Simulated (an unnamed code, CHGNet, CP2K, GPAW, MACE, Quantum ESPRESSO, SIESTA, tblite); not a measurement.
# Running I-4 (COD entry) Al2CdS4, size series (56 atoms) with Quantum ESPRESSO, part 2 of 2

Aim: run I-4 (COD entry) Al2CdS4, size series (56 atoms) in Quantum ESPRESSO and see how near its forces come to a plane-wave reference.

Program: Quantum ESPRESSO 7.5; the method stands at each step. Banners, paths, timers and routine set-up lines are dropped from the logs unmarked, and long logs keep their key lines alone; longer cuts are marked.

So far. Step 2 (PBE, sssp-1.3.0-efficiency, 45/360 Ry): Forces lie 1.2 % from the reference's. Step 3 (PBE, sg15-1.2, 60/240 Ry): Against the first run (1.2 %), the force difference from the reference is 1.3 %.

**4. PBE+D3(BJ), sssp-1.3.0-efficiency, 45/360 Ry**

Method: Kohn-Sham DFT, PBE+D3(BJ), SSSP efficiency 1.3.0 pseudopotentials, plane waves.

The pseudopotential files are exchanged too: ./pseudo now holds the set sssp-pbe-1.3.0-efficiency.

Input file pw.in:

```
&control
  calculation = 'scf'
  pseudo_dir = './pseudo'
  outdir = './tmp'
  disk_io = 'none'
  tprnfor = .true.
  tstress = .true.
/
&system
  ibrav = 0
  nat = 56
  ntyp = 3
  ecutwfc = 45
  ecutrho = 360
  nosym = .true.
  occupations = 'smearing'
  smearing = 'fd'
  degauss = 0.003675
  vdw_corr = 'dft-d3'
  dftd3_version = 4
  dftd3_threebody = .false.
/
&electrons
  conv_thr = 2.8e-07
  electron_maxstep = 100
  mixing_beta = 0.2
  mixing_mode = 'local-TF'
  diagonalization = 'david'
/
ATOMIC_SPECIES
Al 26.982 Al.upf
Cd 112.414 Cd.upf
S 32.060 S.upf
CELL_PARAMETERS angstrom
11.12800 0.00000 0.00000
0.00000 11.12800 0.00000
0.00000 0.00000 10.32000
ATOMIC_POSITIONS crystal
[... 56 atom lines left out: the same atoms as in the first run ...]
K_POINTS gamma
```

On the command line:

```bash
OMP_NUM_THREADS=1 mpirun -np 4 pw.x -in pw.in > output.txt
```

Output:

```text
[banner, memory and clock lines left out]
Program PWSCF
     gamma-point specific algorithms are used
     one sub-group per band group will be used
     bravais-lattice index     =            0
[... lines left out ...]
     total energy              =   -2385.91597399 Ry
[... lines left out ...]
     total energy              =   -2385.06740081 Ry
[... lines left out ...]
     total energy              =   -2385.47058175 Ry
[... lines left out ...]
     c_bands:  1 eigenvalues not converged
[... lines left out ...]
     total energy              =   -2385.48873072 Ry
[... lines left out ...]
     total energy              =   -2385.48873068 Ry
[... lines left out ...]
     the Fermi energy is     5.4622 ev
!    total energy              =   -2385.48873066 Ry
[... lines left out ...]
     internal energy E=F+TS    =   -2385.48873066 Ry
     The total energy is F=E-TS. E is the sum of the following terms:
     one-electron contribution =    -536.68273023 Ry
     hartree contribution      =     465.64281158 Ry
     xc contribution           =    -655.44649878 Ry
     ewald contribution        =   -1103.30011042 Ry
     DFT-D3 Dispersion         =      -1.13442739 Ry
     one-center paw contrib.   =    -554.56777542 Ry
     convergence has been achieved in  19 iterations
     Forces acting on atoms (cartesian axes, Ry/au):
     atom    1 type  1   force =    -0.04201332   -0.02628201   -0.02796450
     atom    2 type  1   force =    -0.02974715    0.02627672   -0.00090438
     atom    3 type  1   force =    -0.00781668   -0.03254166    0.00743860
[...]
atom   55 type  3   force =     0.00376352    0.07051829   -0.00787329
     atom   56 type  3   force =    -0.01007754   -0.04089934   -0.04161427
     Total force =     0.638948     Total SCF correction =     0.000592
     Computing stress (Cartesian axis) and pressure
          total   stress  (Ry/bohr**3)                   (kbar)     P=      -10.92
  -0.00010986   0.00004520  -0.00000918          -16.16        6.65       -1.35
   0.00004520  -0.00009874   0.00004308            6.65      -14.52        6.34
  -0.00000918   0.00004308  -0.00001404           -1.35        6.34       -2.07
     Message from routine punch:
     Nothing written, as per user request (disk_io='none')
```

Numbers from this run, and their distance from the reference:

| Quantity | Value |
| --- | --- |
| r.m.s. force component | 1.267 eV/Å |
| r.m.s. difference of force components | 18.82 meV/Å |
| longest difference of force vectors | 79.11 meV/Å |
| force difference over r.m.s. force | 1.501 % |
| slope of forces against the reference's | 1.011 |
| correlation of force components | 1 |
| gap (highest filled to lowest empty level) | 2.17 eV |
| gap difference | -0.0001 eV |
| pressure | -1.092 GPa |
| pressure difference | -2.323 GPa |

Against the first run (1.2 %), the force difference from the reference is 1.5 %; the model has changed, so this is no error of the program alone.

**5. All runs compared**

Differences are against the plane-wave reference, forces as r.m.s. over components; share is that over the reference's r.m.s. force, slope the least-squares factor from reference forces to these. Total energies of different programs have different zeros and aren't compared.

```csv
run,"Δ force, r.m.s. (meV/Å)",share (%),slope,Δ pressure (GPa),Δ gap (eV),cores,CPU time,memory (GiB)
reference,-,-,-,-,-,8,32 s,1.4
"QE PBE, sssp-1.3.0-efficiency, 45/360 Ry",15.6,1.24,1.010,-0.159,-1.0e-4,4,-,-
"QE PBE, sg15-1.2, 60/240 Ry (coarse)",16.2,1.29,1.010,-0.218,1.0e-4,4,-,-
"QE PBE+D3(BJ), sssp-1.3.0-efficiency, 45/360 Ry",18.8,1.50,1.011,-2.32,-1.0e-4,4,-,-
```

Rows marked coarse were listed beforehand as settings not expected to be converged; some can still land near the reference.

CPU time is summed over cores on a shared host, where runs went side by side, so it is rough. Memory under MPI is the largest rank's times the ranks.

**6. Summary of results**

| Property | Result |
| --- | --- |
| nearest in forces | QE PBE, sssp-1.3.0-efficiency, 45/360 Ry, 1.2 % |

PBE on plane waves or a grid with other potentials, cutoffs or grids, coarse settings apart, differs from the reference by 1.2 % (QE PBE, sssp-1.3.0-efficiency, 45/360 Ry) of the r.m.s. force; this holds the reference's own error, so differences of a few per cent don't tell which side is nearer the exact PBE result (QE's 45 Ry are 612 eV, against the reference's 420 eV). Rows with another functional or a dispersion term differ by 1.5 % (QE PBE+D3(BJ), sssp-1.3.0-efficiency, 45/360 Ry), which mixes the change of model with differences of basis and potentials. Runs with settings chosen to be coarse differ by 1.3 % (QE PBE, sg15-1.2, 60/240 Ry), their programs' other errors included. PBE gaps agree with the reference's 2.17 eV within 0.001 eV. These are spacings on the run's k-points, which needn't hold the band edges. The potentials hold different valence shells: 400 electrons in the reference, 336 in Quantum ESPRESSO with SSSP and 528 in Quantum ESPRESSO with SG15; this bears on differences. The electronic-structure runs sample only Γ, in a cell whose shortest periodic width is 10 Å.

[Also dropped from logs without a mark: logging warnings of Python, and SIESTA's first energy breakdown and zero terms.]

[Logs are printed without paths, hosts, clocks, repeated set-up lines and the standing remarks that a program may print on its own settings, such as how far it seeks lower states.]

[Hosts, paths, dates, database ids (printed as entryN), source tags and the programs' standing remarks are cut or masked in the printed files.]
